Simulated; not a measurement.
# NiAgO2: which magnetic order is lowest, part 2 of 2

Wanted: the moments of NiAgO2 and the energy of each order that was tried.

Plane-wave spin-polarised DFT; first run at PBEsol with U = 6 eV on Ni d; each input names its own settings.

So far, largest site moment (μB): step 2 (start 1: ferro ++) 1.39; step 3 (run 2 (antiferro +−)) 1.39; step 4 (start 3: antiferro q=(0,1/2,1/2) +−+−) 1.4; step 5 (run 4 (antiferro q=(0,1/2,0) +−+−)) 1.40; step 6 (order 5, typed as antiferro q=(0,0,1/2) +−+−) 1.39.

### Step 7. Start 6: antiferro q=(0,1/2,0) +−−+

To compare like with like, the orbital state of the lowest run so far is carried over.

This order needs a doubled cell of 16 atoms.

input.yaml

```yaml
crystal:
  lattice:
    - [2.9991629743, 0.0, 0.0]
    - [-2.9991629742, 5.1947026516, 0.0]
    - [0.0, 0.0, 12.315127]
  atoms:
    - { symbol: Ni, position: [0.0, 0.0, 0.5], spin: 2.0 }
    - { symbol: Ni, position: [0.0, 0.5, 0.5], spin: -2.0 }
    - { symbol: Ni, position: [0.0, 0.0, 0.0], spin: -2.0 }
    - { symbol: Ni, position: [0.0, 0.5, 0.0], spin: 2.0 }
    - { symbol: Ag, position: [0.66666667, 0.166666665, 0.75] }
    - { symbol: Ag, position: [0.66666667, 0.666666665, 0.75] }
    - { symbol: Ag, position: [0.33333333, 0.333333335, 0.25] }
    - { symbol: Ag, position: [0.33333333, 0.833333335, 0.25] }
    - { symbol: O, position: [0.33333333, 0.333333335, 0.418062] }
    - { symbol: O, position: [0.33333333, 0.833333335, 0.418062] }
    - { symbol: O, position: [0.66666667, 0.166666665, 0.918062] }
    - { symbol: O, position: [0.66666667, 0.666666665, 0.918062] }
    - { symbol: O, position: [0.66666667, 0.166666665, 0.581938] }
    - { symbol: O, position: [0.66666667, 0.666666665, 0.581938] }
    - { symbol: O, position: [0.33333333, 0.333333335, 0.081938] }
    - { symbol: O, position: [0.33333333, 0.833333335, 0.081938] }
magnetization:
  spin_polarized: true
kpoints:
  mp_grid: { grid: [12, 6, 4] }
hamiltonian:
  xc: pbesol
  hubbard:
    occupation_matrices:
      a0_more:
        matrix:
          - [0.9956, 0.0, 0.0, 0.0, 0.0]
          - [0.0, 0.9486, 0.0, 0.0, 0.0367]
          - [0.0, 0.0, 0.9486, 0.0367, 0.0]
          - [0.0, 0.0, 0.0367, 0.9649, 0.0]
          - [0.0, 0.0367, 0.0, 0.0, 0.9649]
      a0_less:
        matrix:
          - [0.995, 0.0, 0.0, 0.0, 0.0]
          - [0.0, 0.4976, 0.0, 0.0, 0.3792]
          - [0.0, 0.0, 0.4976, 0.3792, 0.0]
          - [0.0, 0.0, 0.3792, 0.7078, 0.0]
          - [0.0, 0.3792, 0.0, 0.0, 0.7078]
      a1_more:
        matrix:
          - [0.9956, 0.0, 0.0, 0.0, 0.0]
          - [0.0, 0.9486, 0.0, 0.0, -0.0367]
          - [0.0, 0.0, 0.9486, -0.0367, 0.0]
          - [0.0, 0.0, -0.0367, 0.9649, 0.0]
          - [0.0, -0.0367, 0.0, 0.0, 0.9649]
      a1_less:
        matrix:
          - [0.995, 0.0, 0.0, 0.0, 0.0]
          - [0.0, 0.4976, 0.0, 0.0, -0.3792]
          - [0.0, 0.0, 0.4976, -0.3792, 0.0]
          - [0.0, 0.0, -0.3792, 0.7078, 0.0]
          - [0.0, -0.3792, 0.0, 0.0, 0.7078]
    sites:
      - { site: 0, l: d, u_eff: 6.0, starting_ns: [{ spin: up, occupation_matrix: a0_more }, { spin: down, occupation_matrix: a0_less }] }
      - { site: 1, l: d, u_eff: 6.0, starting_ns: [{ spin: up, occupation_matrix: a0_less }, { spin: down, occupation_matrix: a0_more }] }
      - { site: 2, l: d, u_eff: 6.0, starting_ns: [{ spin: up, occupation_matrix: a1_less }, { spin: down, occupation_matrix: a1_more }] }
      - { site: 3, l: d, u_eff: 6.0, starting_ns: [{ spin: up, occupation_matrix: a1_more }, { spin: down, occupation_matrix: a1_less }] }
scf:
  occupations: { method: fermi_dirac, width: 0.1 }
  lower_state_search: "off"
checkpoint:
  write: ground.run
  compress: false
  write_wavefunctions: false
  write_every: 100000
```

The run is started by

```bash
> dft run input.yaml --threads 8 --pin off --max-ram 15360MiB --backend cpu --events-out ev --progress --plain --runs-dir out
```

Wall time 37 s (8 threads of Arm Neoverse V2, shared host); peak memory 3.2 GiB.

The run ends antiferromagnetic, with moments up to 1.40 μB, 11.2 meV an atom above the first run in free energy.

### Step 8. Ranking

Lowest of the starts tried; no proof of the ground state. Ranking, by row:

| typed order | final state | order kept | energy over the lowest (meV an atom) | energy (meV a magnetic atom) | largest moment (μB) | net moment (μB a cell) | atoms |
| --- | --- | --- | --- | --- | --- | --- | --- |
| ferro ++ | ferromagnetic | yes | 0 | 0 | 1.39 | 2.014 | 8 |
| antiferro q=(0,0,1/2) +-+- | antiferromagnetic | yes | 1.146 | 4.582 | 1.391 | 0 | 16 |
| antiferro +- | antiferromagnetic | yes | 2.229 | 8.916 | 1.393 | 0 | 8 |
| antiferro q=(0,1/2,0) +-+- | antiferromagnetic | yes | 10.44 | 41.76 | 1.401 | 0 | 16 |
| antiferro q=(0,1/2,1/2) +-+- | antiferromagnetic | yes | 11 | 43.98 | 1.4 | 0 | 16 |
| antiferro q=(0,1/2,0) +--+ | antiferromagnetic | yes | 11.21 | 44.83 | 1.4 | 0 | 16 |

### Step 9. Do the couplings give these energies?

Couplings from a run on the lowest state (constrained moments), the nearest shells, then any above a tenth of the largest J:

| pair | distance (Å) | mean J (meV) | range within the shell (meV) |
| --- | --- | --- | --- |
| Ni–Ni | 3.00 | 3.93 | 0 |
| Ni–Ni | 5.19 | 0.0543 | 0 |
| Ni–Ni | 6.00 | 3.93 | 0 |
| Ni–Ni | 6.16 | 0.534 | 0 |
| Ni–Ni | 6.85 | 0.0468 | 0 |
| Ni–Ni | 7.94 | 0.0535 | 0 |
| Ni–Ni | 8.06 | 0.0409 | 0 |
| Ni–Ni | 8.60 | 0.254 | 0 |

With E = −Σ J e·e over ordered pairs, summed pair by pair out to 10.90 Å, the orders cost (meV a magnetic atom):

| typed order | self-consistent | from the couplings |
| --- | --- | --- |
| ferro ++ | 0.0 | 0.0 |
| antiferro q=(0,0,1/2) +-+- | 4.6 | 5.0 |
| antiferro +- | 8.9 | 10.1 |
| antiferro q=(0,1/2,0) +-+- | 41.8 | 34.1 |
| antiferro q=(0,1/2,1/2) +-+- | 44.0 | 37.9 |
| antiferro q=(0,1/2,0) +--+ | 44.8 | 41.7 |

### Step 10. Results

```json
{"lowest state found": "ferromagnetic (typed ferro ++)", "largest site moment in that state": "1.39 μB", "net moment a cell in that state": "2.01 μB", "next state": "antiferromagnetic, 4.58 meV a magnetic atom higher"}
```

**Reading.** Of the runs that finished, the ferromagnetic state from the start «ferro ++» lies lowest, with moments up to 1.39 μB, 4.6 meV a magnetic atom below the next, an antiferromagnetic state. The moments on Ni change by no more than 1 % between the orders, so they keep their size. The couplings rank the orders as the self-consistent runs do; the largest miss is 7.65 meV, on an order at 41.8 meV. These are free energies at a smearing of 0.1 eV; extrapolated to zero width the step to the next state is 7.93 meV a magnetic atom.

To bear in mind: The k meshes of the cells are not all equivalent, which blurs small differences. Only free energies at a smearing of 0.1 eV are compared; with states at the Fermi level the differences shift at zero width. Only 6 distinct end states were reached, which is no proof of the ground state: further patterns and wavevectors are not in the ranking. The cell is a computed entry of a database, at its computed volume; whether it is the phase that this substance takes at low temperature was not checked, so the results belong to this structure alone. This state has no gap, for one spin at least. Whether the real crystal is a metal was not checked: correlation or a distortion that this level or cell lacks can open a gap in such compounds, and a U can create order in a metal.

[Logs and program files are shortened in this print: banners, set-up blocks, solver, clock and traceback lines can be left out without a mark of their own.]

[Logs are printed without paths, hosts, clocks, repeated set-up lines and the standing remarks that a program may print on its own settings, such as how far it seeks lower states.]

[Hosts, paths, dates, database ids (printed as entryN), source tags and the programs' standing remarks are cut or masked in the printed files.]

[Where a cell is said to come from a database of computed structures, the database is the Materials Project.]
